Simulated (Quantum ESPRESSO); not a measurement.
Records of electronic-structure calculations.

### BaLiF3 (Pm-3m): zone-centre phonons

It takes space group Pm-3m (No. 221, cubic). The conventional cell has a = 3.892 Å, b = 3.892 Å, c = 3.892 Å, α = 90.00°, β = 90.00°, γ = 90.00°. Nearest to Ba lie 12 F at 2.75 Å. Nearest to Li lie 6 F at 1.95 Å. F has 2 Li at 1.95 Å and 4 Ba at 2.75 Å nearest. Farther neighbours and most contacts between anions are not listed.

```xyz
5
Lattice="3.8925 0.0000 0.0000 0.0000 3.8925 0.0000 0.0000 0.0000 3.8925" Properties=species:S:1:pos:R:3 pbc="T T T"
Ba    0.0000    0.0000    0.0000
Li    1.9462    1.9462    1.9462
F     0.0000    1.9462    1.9462
F     1.9462    1.9462    0.0000
F     1.9462    0.0000    1.9462
```

```
method                                                                 : DFT LDA, scalar-relativistic, plane waves, PseudoDojo norm-conserving pseudopotentials
program                                                                : Quantum ESPRESSO 7.5
settings of one run                                                    : cutoff 92 Ry, 8×8×8 k-mesh, fixed occupations, response threshold 1.00e-18, field response on, q point (0, 0, 0)
notes                                                                  : These are harmonic frequencies at zero temperature: anharmonic shifts and linewidths and thermal expansion are left out. Spin-orbit coupling is left out, which can matter for the heavy elements here. The structure comes from a database and need not be the phase that is stable at ambient conditions.
space group after relaxation                                           : Pm-3m
volume per atom                                                        : 11.8 Å³
gap on the k-mesh                                                      : 6.65 eV
highest optical zone-centre mode (no LO-TO term)                       : 404.8 cm⁻¹
lowest optical zone-centre mode                                        : 152.2 cm⁻¹
highest mode moved by the LO-TO term                                   : 516.1 cm⁻¹
mean high-frequency dielectric constant                                : 2.72
largest Born charge in size (third of the trace)                       : 2.78 e
mean static dielectric constant                                        : 12.2
imaginary optical modes at the zone centre (no q mesh in this session) : none
```

At the LDA level the optical modes of BaLiF3 (Pm-3m) at the zone centre (no LO-TO term) run from 152 to 405 cm⁻¹. Along the directions run, the highest mode that the macroscopic field moves lies at 516 cm⁻¹.

Measured cost of this study's runs, whether or not they are used above (LDA, BaLiF3, 5 atoms), on shared hosts:

| program | run | k-mesh | cutoff | hardware | runs | wall time |
| --- | --- | --- | --- | --- | --- | --- |
| Quantum ESPRESSO's pw.x | SCF | 4×4×4 | 92 Ry | 4 MPI ranks of Intel Xeon Platinum 8488C (Sapphire Rapids) | 1 | 7.2 s |
| Quantum ESPRESSO's pw.x | cell relaxation | 6×6×6 | 110 Ry | 4 MPI ranks of Intel Xeon Platinum 8488C (Sapphire Rapids) | 1 | 78 s |
| Quantum ESPRESSO's pw.x | SCF | 8×8×8 | 92 Ry | 4 MPI ranks of Intel Xeon Platinum 8488C (Sapphire Rapids) | 5 | 15 to 24 s each |
| Quantum ESPRESSO's ph.x | phonons by linear response | 8×8×8 | 92 Ry | 4 MPI ranks of Intel Xeon Platinum 8488C (Sapphire Rapids) | 4 | 8.6 to 12 min each |
| Quantum ESPRESSO's dynmat.x | zone-centre modes, IR and Raman | 8×8×8 | 92 Ry | 1 thread of Intel Xeon Platinum 8488C (Sapphire Rapids) | 2 | 0.77 to 0.78 s each |

Each time is that of one step. Some steps read the files of earlier runs, which need not all be listed here.

[Host names and launcher messages were left out of these logs when they were recorded.]

[Logs are printed without paths, hosts, clocks, repeated set-up lines and the standing remarks that a program may print on its own settings, such as how far it seeks lower states.]

[Hosts, paths, dates, database ids (printed as entryN), source tags and the programs' standing remarks are cut or masked in the printed files.]
